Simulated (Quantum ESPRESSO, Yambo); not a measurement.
An input for Yambo 5.3.0 (WO3 (Pm-3m)):

```
HF_and_locXC
gw0
dyson
cohsex
em1s
rim_cut
RandQpts= 1000000
RandGvec= 1 RL
EXXRLvcs= 72 Ry
VXCRLvcs= 288 Ry
Chimod= "HARTREE"
% BndsRnXs
 1 | 166 |
%
NGsBlkXs= 8.5 Ry
% LongDrXs
 1 | 1 | 1 |
%
% GbndRnge
 1 | 166 |
%
DysSolver= "n"
ExtendOut
% QPkrange
 10 | 10 | 29 | 36 |
 1 | 1 | 29 | 36 |
%
```

```sh
OMP_NUM_THREADS=1 mpirun -n 4 yambo -F gw8.in -J gw8 -C gw8 > gw8.log
```

The stored states that it reads are on a 4×4×4 mesh. It takes space group Pm-3m (No. 221, cubic). The conventional cell has a = 3.806 Å, b = 3.806 Å, c = 3.806 Å, α = 90.00°, β = 90.00°, γ = 90.00°. Nearest to W lie 6 O at 1.90 Å. Nearest to O lie 2 W at 1.90 Å. Farther neighbours and most contacts between anions are not listed.

Q: Estimate wall time and host memory on 4 MPI ranks of Arm Neoverse V1, shared host.

It took 3.4 min; on shared hardware allow 1.7 min to 6.9 min. Peak host memory was 2.8 GiB.

The screening grows as filled bands × empty bands × pairs of k points, times the square of the screening basis for the matrix.

[Paths, hosts, dates, memory and timing lines, banners, echoed tables and standing remarks are left out of the program output.]

[Logs are printed without paths, hosts, clocks, repeated set-up lines and the standing remarks that a program may print on its own settings, such as how far it seeks lower states.]

[Runs of the session that timed out or met a known fault of the program may be left out.]

[Hosts, paths, dates, database ids (printed as entryN), source tags and the programs' standing remarks are cut or masked in the printed files.]

[This study's Quantum ESPRESSO runs used version 7.5.]
